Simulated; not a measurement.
## Angle-resolved view of monolayer BaHI

Aim: the bands that angle-resolved photoemission would see on monolayer BaHI, and the vacuum level. Spin–orbit coupling is left out of the bands unless a step names it.

Main program and level: unnamed code; DFT, LDA, plane-wave PAW, default files, scalar-relativistic.

### 1. The structure

It takes space group P4/nmm (No. 129, tetragonal). Conventional cell: a = 4.828 Å, b = 4.828 Å, c = 7.867 Å, α = 90.00°, β = 90.00°, γ = 90.00°. Nearest to Ba lie 4 H at 2.84 Å and 6 I at 3.56 to 4.01 Å. Nearest to I lie 4 H at 3.49 Å and 6 Ba at 3.56 to 4.01 Å. H has 4 Ba at 2.84 Å nearest. Farther neighbours and most contacts between anions are not listed.

### 2. The crystal that the slab is cut from

The crystal itself, as given and without relaxation, is the reference for what the surface changes.

input.yaml reads:

```yaml
crystal:
  lattice:
    - [4.828, 0.0, 0.0]
    - [0.0, 4.828, 0.0]
    - [0.0, 0.0, 7.867]
  atoms:
    - { symbol: Ba, position: [0.5, 0.0, 0.81] }
    - { symbol: Ba, position: [0.0, 0.5, 0.19] }
    - { symbol: I, position: [0.5, 0.0, 0.32] }
    - { symbol: I, position: [0.0, 0.5, 0.68] }
    - { symbol: H, position: [0.5, 0.5, 0.0] }
    - { symbol: H, position: [0.0, 0.0, 0.0] }
kpoints:
  mp_grid: { grid: [6, 6, 4] }
scf:
  occupations: { method: fermi_dirac, width: 0.02 }
  n_extra_bands: 12
hamiltonian:
  xc: lda
  pseudopotentials: { kind: paw }
output:
  forces: true
  stress: true
  efg: { contact_densities: true }
  dos:
    projected: true
    de: 0.05
    e_range: [-30, 12]
    nscf_kmesh: { grid: [8, 8, 6] }
```

On the command line:

```
$ dft run input.yaml --threads 2 --pin off --max-ram 4096MiB --backend cpu --events-out ev --progress --plain --runs-dir out
```

Numbers of over 12 decimals in the logs are rounded to 6 here.

Log:

```text
scf.n_extra_bands = 12 over 28 filled bands (N_el = 56.0): the run solves 40 bands
I, Ba: output.efg is read without spin–orbit coupling, which moves field gradients at and beside such atoms by some per cent and up to a factor of two; PAW files take it under magnetization.noncollinear and magnetization.spin_orbit
Engine: dft, aarch64-unknown-linux-gnu
Pseudopotentials: kind: paw
Pseudopotential: Ba, paw, valence charge 10, recommended cutoff 420 eV (normal), Ba.paw
Pseudopotential: I, paw, valence charge 17, recommended cutoff 420 eV (normal), I.paw
Pseudopotential: H, paw, valence charge 1, recommended cutoff 420 eV (normal), H.paw
Functional definition: SPW92
  exchange = slater_x
  correlation = pw_c
Crystal: 6 atoms, lattice volume = 183.376 Å³
Basis set: ecut = 420 eV, 3575 PW (Γ)
Bands: 40, of which v1, the nominal top of the filled ones, is band 28 counted from 1 (27 counted from 0)
Symmetry: 16 space group operations
Space group: P4/nmm (ITA 129), of the structure as read, at distance tolerance 5.7e-5 Å
k-points: 30 of 144
Non-local potential: Ba, projectors of the file, l = 0: 3, l = 1: 2, l = 2: 2, l = 3: 2
Non-local potential: I, projectors of the file, l = 0: 2, l = 1: 2, l = 2: 2, l = 3: 2
Non-local potential: H, projectors of the file, l = 0: 2, l = 1: 1
PAW form: soft (Blöchl's): semilocal exchange-correlation on the pseudo side does not see the compensation charge
PAW frozen core: Ba, regenerated for the run's functional, and the local potential with it (the file was generated under x = pbe(κ = 0.804, μ = 0.219515), c = pbe(β = 0.066725))
PAW frozen core: I, regenerated for the run's functional, and the local potential with it (the file was generated under x = pbe(κ = 0.804, μ = 0.219515), c = pbe(β = 0.066725))
PAW one-centre angular grid: Ba, 194 points (default); XC on 64 Gauss nodes
PAW one-centre angular grid: I, 590 points (default); XC on 64 Gauss nodes
PAW one-centre angular grid: H, 110 points (default); XC on 64 Gauss nodes
Initial density: superposition of atomic densities (neutral atoms: chi_scale 0, normalization atom), corrected by the library's trained network
Initial wavefunctions: pseudopotential atomic-orbital guess
Functional: x = slater, c = lda
SCF iter   1: F=—  HF=-26309.477952 eV  |F-HF|=—  |Δ(HF+E_count)|=         —  Δρ=6.71e-3  dr2=7.15e-2  ethr=1.77e-3  ⟨swp⟩=11.1  Hψ=7218  notcnv=0  defer=6
preconditioner: auto → Resta (q_TF=auto, 2.239 Å⁻¹)  ε∞=2.7  [insulator: Δε(μ)=2.051 eV  Ē_g=11.835 eV  σ=0.020 eV  W_gap=1.00  n_scr=36 (ndim 8)  ℏωp=15.5 eV  f_vac=0.010  D(μ)=0.00/eV (n_scr^D=0)  ε∞_Penn≈2.7]
SCF iter   2: F=—  HF=-26309.459782 eV  |F-HF|=—  |Δ(HF+E_count)|=   1.82e-2  Δρ=2.81e-3  dr2=1.28e-2  ethr=1.28e-4  ⟨swp⟩=3.0  Hψ=1827  notcnv=0  defer=177
SCF iter   3: F=—  HF=-26309.456992 eV  |F-HF|=—  |Δ(HF+E_count)|=   2.79e-3  Δρ=5.18e-4  dr2=3.88e-4  ethr=2.29e-5  ⟨swp⟩=3.2  Hψ=1897  notcnv=0  defer=177
SCF iter   4: F=—  HF=-26309.456965 eV  |F-HF|=—  |Δ(HF+E_count)|=   2.79e-5  Δρ=1.83e-4  dr2=4.67e-5  ethr=6.92e-7  ⟨swp⟩=2.0  Hψ=1865  notcnv=0  defer=177
SCF iter   5: F=—  HF=-26309.457044 eV  |F-HF|=—  |Δ(HF+E_count)|=   7.94e-5  Δρ=2.47e-5  dr2=1.60e-6  ethr=8.35e-8  ⟨swp⟩=2.6  Hψ=1829  notcnv=0  defer=177
SCF iter   6: F=—  HF=-26309.457044 eV  |F-HF|=—  |Δ(HF+E_count)|=   3.31e-8  Δρ=7.94e-6  dr2=1.30e-7  ethr=2.86e-9  ⟨swp⟩=2.6  Hψ=1810  notcnv=0  defer=177
SCF iter   7: F=-26309.457044 eV  HF=-26309.457044 eV  |F-HF|=5.76e-9  |Δ(HF+E_count)|=   2.25e-8  Δρ=2.38e-6  dr2=9.11e-9  ethr=1.79e-10  ⟨swp⟩=13.7  Hψ=7056  notcnv=0
SCF 1 converged in 7 iterations: F = -26309.457044 eV  dr2 = 9.11e-9
  greatest PAW one-centre occupation: 1.000 electrons in one spin orbital (limit 2), on the I atom at site 3 (counted from 0), in its partial waves of l = 2
NSCF: frozen V_eff on 60 k-points
SCF converged after 7 iterations
Free energy (F): -26309.457044 eV
Harris-Foulkes:  -26309.457044 eV  (|F-HF|=5.76e-9)
Internal energy: -26309.457044 eV  (E = F + TS)
E sigma→0 (E₀):  -26309.457044 eV
Fermi energy:    6.828129 eV
--- Per-component energies (eV) ---
  E_band       = -897.880904
  E_kinetic    = 738.874080
  E_local      = -4923.137363  (includes V_loc(G=0)·N_el)
  E_nonlocal   = -48.822962
  E_hartree    = 2402.778716
  E_xc         = -605.200608
  E_vxc        = -551.011760  (∫ρ·V_xc dr)
  E_paw        = -19436.816424  (= ΣΔE_a)
  E_vpaw       = -919.340838  (= ΣTr[D̂ρ^β])
  E_aug_tail   = -0.002075  (compensation charges beyond the density's cutoff)
  E_ewald      = -4439.257870
  E_core_change = 2.127461  (= ΣΔE_core)
  E_smearing   = -0.000000  (= −TS)
  E_closure    = 0.000000  (closes the sum)
  Σ components = -26309.457044   (vs F -26309.457044, Δ=0.00e0)
--- Forces (eV/Å), atoms counted from 1 ---
  atom   1  Ba    -0.00000000     0.00000000     0.56473289
  atom   2  Ba     0.00000000     0.00000000    -0.56473289
  atom   3  I      0.00000000     0.00000000     0.30413580
  atom   4  I     -0.00000000     0.00000000    -0.30413580
  atom   5  H      0.00000000     0.00000000    -0.00000000
  atom   6  H     -0.00000000     0.00000000     0.00000000
  max |Σ_I F_I| component: 0.00e0 eV/Å
--- Stress (GPa, compression-positive) ---
       -3.617295       0.000000       0.000000
        0.000000      -3.617295      -0.000000
        0.000000      -0.000000      -3.320830
  P = ⅓ Tr σ = -3.5185 GPa (-35.185 kbar)
--- PAW observables at the nuclei: V_zz in 10²¹ V/m², potentials from the cell's mean, atoms counted from 1 ---
  atom   1  Ba V_zz =    +3.719843   η = 0.0000   by run symmetry: allowed
            electrostatic potential = -9621.086249 V   contact ρ = 2057492.198269 e/Å³
  atom   2  Ba V_zz =    +3.719843   η = 0.0000   by run symmetry: allowed
            electrostatic potential = -9621.086249 V   contact ρ = 2057492.198269 e/Å³
  atom   3  I  V_zz =    -3.071100   η = 0.0000   by run symmetry: allowed
            electrostatic potential = -8887.658547 V   contact ρ = 1597646.589529 e/Å³
  atom   4  I  V_zz =    -3.071100   η = 0.0000   by run symmetry: allowed
            electrostatic potential = -8887.658547 V   contact ρ = 1597646.589529 e/Å³
  atom   5  H  V_zz =    -0.017075   η = 0.0000   by run symmetry: allowed
            electrostatic potential = -43.642096 V   contact ρ = 2.448014 e/Å³
  atom   6  H  V_zz =    -0.017075   η = 0.0000   by run symmetry: allowed
            electrostatic potential = -43.642096 V   contact ρ = 2.448014 e/Å³
--- Band table (eV; the first three rows and the last of 30) ---
  k-point 0: bands = [... 24 lower, 4.1665, 4.1665, 4.6339, 4.7404, 8.3061, 9.1441, 9.1441, 9.4138, ... 8 higher]
  k-point 1: bands = [... 24 lower, 4.1924, 4.1924, 4.6436, 5.3472, 8.0744, 9.2374, 9.2438, 9.2438, ... 8 higher]
  k-point 2: bands = [... 24 lower, 4.2157, 4.2157, 4.6536, 5.7446, 7.9115, 8.9419, 9.3638, 9.3638, ... 8 higher]
  k-point 29: bands = [... 24 lower, 3.7463, 3.7463, 4.8413, 4.8413, 10.2106, 10.2106, 10.4303, 10.4303, ... 8 higher]
```

Wall time 17 s (2 threads of Arm Neoverse V2, shared host); peak memory 0.57 GiB; 33 s of CPU time.

This step gave:

```
free energy                                    : -26309.4570 eV
Fermi energy                                   : 6.828 eV
symmetry operations                            : 16
pressure                                       : -3.518 GPa
gap on the k-mesh                              : 2.167 eV
zero of energy                                 : valence-band maximum
share of occupied states in no projected shell : 0.0159 of the occupied states in the window
```

Recipe: projected DOS times atomic cross section and asymmetry factor (linear light, 30° from the polarisation), occupied states only, Fermi edge at 77 K, a Lorentzian width of 0.1 eV growing by 0 eV per eV of binding energy, and a resolution of 0.35 eV. Curves are cut 10 eV under the photon energy, above any shell that the free atom's threshold puts out of reach, or at the lower edge of the window: 10.5 eV at 21.2 eV, 28.5 eV at 100 eV, 28.5 eV at 600 eV, 28.5 eV at 1486.7 eV and 28.5 eV at 5950 eV. Matrix elements of the solid and inelastic losses aren't modelled, nor non-dipole terms, which matter above 3 keV.

Share of each shell in the spectrum's area (%), by photon energy:

```csv
shell,21.2 eV,100 eV,600 eV,1486.7 eV,5950 eV
Ba 5s,0.0,29.0,18.2,17.3,22.8
Ba 5p,0.0,27.2,44.2,46.1,41.3
I 5s,0.0,21.1,12.3,11.5,14.9
I 5p,77.5,14.2,24.6,24.6,20.5
H 1s,22.3,7.6,0.1,0.0,0.0
```

### 3. Relaxing the atoms

System of this step: BaHI. The cell holds 6 atoms: 2 I, 2 Ba and 2 H. Its edges and angles: a = 4.828 Å, b = 4.828 Å, c = 20.035 Å, α = 90.0°, β = 90.0°, γ = 90.0°. It derives from BaHI. How the cell was made: sheets cut from a layered crystal; 1 sheet. Regions: L1, 1 atom (1 I); L2, 1 atom (1 Ba); L3, 2 atoms (2 H); in, 1 atom (1 Ba); rest, 1 atom (1 I). Vacuum lies along c.

The cut or typed positions aren't at rest, and spectra shift with geometry, so the relaxation comes first. A dispersion term is on. Its parameters are those fitted for PBE, a rough choice beside LDA, which binds strongly by itself.

input.yaml reads:

```yaml
crystal:
  lattice:
    - [4.828, 0.0, 0.0]
    - [0.0, 4.828, 0.0]
    - [0.0, 0.0, 20.03488]
  atoms:
    - { symbol: I, position: [0.5, 0.0, 0.625652861] }
    - { symbol: Ba, position: [0.0, 0.5, 0.574606386] }
    - { symbol: H, position: [0.5, 0.5, 0.5] }
    - { symbol: H, position: [0.0, 0.0, 0.5] }
    - { symbol: Ba, position: [0.5, 0.0, 0.425393614] }
    - { symbol: I, position: [0.0, 0.5, 0.374347139] }
kpoints:
  mp_grid: { grid: [6, 6, 1] }
scf:
  occupations: { method: fermi_dirac, width: 0.02 }
  n_extra_bands: 8
hamiltonian:
  xc: lda
  pseudopotentials: { kind: paw }
  dispersion: d3bj
output:
  forces: true
  write_potential: true
  volumetric_format: []
relax:
  f_tol: 0.03
  max_steps: 45
```

Log:

```text
Warning: the engine holds no damping parameters fitted to this dispersion correction and functional, so the run takes those fitted to pbe (hamiltonian.dispersion, under Limitations)
[...]
Crystal: 6 atoms, lattice volume = 467.005 Å³
Basis set: ecut = 420 eV, 9087 PW (Γ)
Bands: 36, of which v1, the nominal top of the filled ones, is band 28 counted from 1 (27 counted from 0)
Symmetry: 16 space group operations
[...]
k-points: 10 of 36
[...]
SCF iter   1: F=—  HF=-26309.780396 eV  |F-HF|=—  |Δ(HF+E_count)|=         —  Δρ=4.03e-3  dr2=6.97e-2  ethr=1.77e-3  ⟨swp⟩=17.5  Hψ=2727  notcnv=0  defer=1
[...]
SCF iter   6: F=-26309.761290 eV  HF=-26309.761290 eV  |F-HF|=1.31e-7  |Δ(HF+E_count)|=   7.33e-7  Δρ=4.36e-6  dr2=4.96e-8  ethr=1.82e-9  ⟨swp⟩=8.2  Hψ=2800  notcnv=0
SCF 1 converged in 6 iterations: F = -26309.761290 eV  dr2 = 4.96e-8
[...]
relax step   1: F+E_penalty+E_count = -26309.76128998 eV  Δ(F+E_penalty+E_count) = +0.000e0 eV  max|allowed force component| = 9.468e-1 eV/Å  Δτ_max = 0.0000 Å  (6 SCF iters, dr2 threshold 2.25e-5 eV, accepted)
[...]
iter 1 solved again at ethr=5.52e-5 eV; its pass at ethr=3.10e-3 eV (dr2=3.09e-2 eV) is discarded
[...]
SCF iter   5: F=-26310.025411 eV  HF=-26310.025408 eV  |F-HF|=2.96e-6  |Δ(HF+E_count)|=   4.06e-5  Δρ=1.86e-5  dr2=2.11e-6  ethr=9.04e-8  ⟨swp⟩=11.6  Hψ=3419  notcnv=0
SCF 2 converged in 5 iterations: F = -26310.025411 eV  dr2 = 2.11e-6
relax step   2: F+E_penalty+E_count = -26310.02541122 eV  Δ(F+E_penalty+E_count) = -2.641e-1 eV  max|allowed force component| = 3.928e-1 eV/Å  Δτ_max = 0.1952 Å  (5 SCF iters, dr2 threshold 5.60e-5 eV, accepted)
SCF iter   1: F=—  HF=-26310.136805 eV  |F-HF|=—  |Δ(HF+E_count)|=         —  Δρ=2.79e-3  dr2=1.09e-1  ethr=7.46e-4  ⟨swp⟩=6.9  Hψ=1439  notcnv=0  defer=10
[...]
SCF iter   6: F=-26310.124955 eV  HF=-26310.124955 eV  |F-HF|=1.56e-7  |Δ(HF+E_count)|=   9.85e-6  Δρ=7.19e-6  dr2=2.65e-7  ethr=1.72e-8  ⟨swp⟩=11.0  Hψ=3304  notcnv=0
SCF 3 converged in 6 iterations: F = -26310.124955 eV  dr2 = 2.65e-7
relax step   3: F+E_penalty+E_count = -26310.12495503 eV  Δ(F+E_penalty+E_count) = -9.954e-2 eV  max|allowed force component| = 1.295e-1 eV/Å  Δτ_max = 0.1822 Å  (6 SCF iters, dr2 threshold 9.64e-6 eV, accepted)
[...]
relax step   4: F+E_penalty+E_count = -26310.13259553 eV  Δ(F+E_penalty+E_count) = -7.640e-3 eV  max|allowed force component| = 1.024e-2 eV/Å  Δτ_max = 0.0340 Å  (5 SCF iters, dr2 threshold 1.82e-6 eV, accepted)
[...]
SCF iter   2: F=-26310.132596 eV  HF=-26310.132596 eV  |F-HF|=2.12e-8  |Δ(HF+E_count)|=   3.59e-8  Δρ=1.47e-6  dr2=1.46e-8  ethr=9.08e-11  ⟨swp⟩=8.6  Hψ=2154  notcnv=0
SCF 5 converged in 2 iterations: F = -26310.132596 eV  dr2 = 1.46e-8
relax step   5: F+E_penalty+E_count = -26310.13259554 eV  Δ(F+E_penalty+E_count) = -8.586e-9 eV  max|allowed force component| = 1.021e-2 eV/Å  Δτ_max = 0.0000 Å  (2 SCF iters, accepted)
NSCF: frozen V_eff on 10 k-points
the band table was solved once a step of the walk had ended and its energy, with any forces and stress, was formed, with the checks that follow a solve (2235 applications of the Hamiltonian). They found nothing against the state; the energy, forces and stress were not computed again (output.eigenvalues in the input reference)
WARN: The output density's exchange-correlation potential varies sharply where the density is thin. Do not read a vacuum level from v_tot or v_xc, or from such a field of the output density. On a cell that repeats whose density bears no net charge and no dipole along the vacuum's axis use v_es (v_loc + v_h of the components); under efield.dipole_correction with no amplitude use v_es + v_field, which holds any externa [...]
SCF converged after 2 iterations
Free energy (F): -26310.132596 eV
[...]
Internal energy: -26310.132596 eV  (E = F + TS)
E sigma→0 (E₀):  -26310.132596 eV
Fermi energy:    0.346306 eV
[...]
--- Forces (eV/Å), atoms counted from 1 ---
  atom   1  I      0.00000000     0.00000000    -0.01021061
  atom   2  Ba    -0.00000000     0.00000000     0.00696026
  atom   3  H      0.00000000     0.00000000     0.00000000
  atom   4  H      0.00000000     0.00000000     0.00000000
  atom   5  Ba    -0.00000000     0.00000000    -0.00696026
  atom   6  I      0.00000000     0.00000000     0.01021061
  max |Σ_I F_I| component: 1.73e-18 eV/Å
--- Band table (eV; the first three rows and the last of 10) ---
  k-point 0: bands = [... 24 lower, -2.6580, -2.5072, -2.5072, -1.4642, 1.9147, 2.4890, 2.4890, 2.5063, ... 4 higher]
  k-point 1: bands = [... 24 lower, -2.7296, -2.5791, -2.4318, -1.3037, 2.0716, 2.2212, 2.2985, 2.7258, ... 4 higher]
  k-point 2: bands = [... 24 lower, -2.8471, -2.7406, -2.0557, -1.3047, 2.1852, 2.2762, 2.5295, 3.1600, ... 4 higher]
  k-point 9: bands = [... 24 lower, -2.9037, -2.9037, -1.9336, -1.9336, 2.7832, 2.7832, 3.7446, 3.7446, ... 4 higher]
--- Relaxed structure (5 steps of the walk, 5 accepted, 0 SCFs on fresh bases) ---
  F+E_penalty+E_count = -26310.13259554 eV   max|allowed force component| = 1.021e-2 eV/Å
  atoms:
    - { symbol: I, position: [0.5, 0, 0.617675] }
    - { symbol: Ba, position: [0, 0.5, 0.557184] }
    - { symbol: H, position: [0.5, 0.5, 0.5] }
    - { symbol: H, position: [0, 0, 0.5] }
    - { symbol: Ba, position: [0.5, 0.0, 0.442816] }
    - { symbol: I, position: [0, 0.5, 0.382325] }
```

Elapsed: 20 s, on 2 threads; peak memory 0.65 GiB.

The steps of the relaxation:

```csv
step,energy less that of the first step (eV),largest force component (eV/Å)
1,0.0000,0.9468
2,-0.2641,0.3928
3,-0.3637,0.1295
4,-0.3713,0.0102
5,-0.3713,0.0102
```

Forces are held to the 16 operations that the run works with; a distortion that breaks them can't arise in this run.

The atoms that moved most (Å):

```csv
atom,dx,dy,dz,length
Ba5,0.000,0.000,0.349,0.349
Ba2,0.000,0.000,-0.349,0.349
I1,0.000,0.000,-0.160,0.160
I6,0.000,0.000,0.160,0.160
```

Final coordinates:

```xyz
6
Lattice="4.8280 0.0000 0.0000 0.0000 4.8280 0.0000 0.0000 0.0000 20.0349" Properties=species:S:1:pos:R:3
I     2.4140    0.0000   12.3751
Ba    0.0000    2.4140   11.1631
H     2.4140    2.4140   10.0174
H     0.0000    0.0000   10.0174
Ba    2.4140    0.0000    8.8718
I     0.0000    2.4140    7.6598
```

Numbers from this step:

| Property | Result |
| --- | --- |
| free energy | -26310.1326 eV |
| Fermi energy | 0.3463 eV |
| gap on the k-mesh | 3.167 eV |
| ionisation potential, upper face | 5.567 eV |
| upper vacuum level less the lowest empty level (Kohn–Sham affinity) | 2.400 eV |
| ionisation potential, lower face | 5.567 eV |

The relaxation ends 62 meV an atom lower, with a largest force component of 0.010 eV/Å.

(Continued in part 2 of 3.)

[Logs are printed without paths, hosts, clocks, repeated set-up lines and the standing remarks that a program may print on its own settings, such as how far it seeks lower states.]

[Hosts, paths, dates, database ids (printed as entryN), source tags and the programs' standing remarks are cut or masked in the printed files.]

[Maps of the electrostatic potential energy from the program leave out the sawtooth potential of an applied field or a dipole correction, so their vacuum need not be flat; work functions include it.]
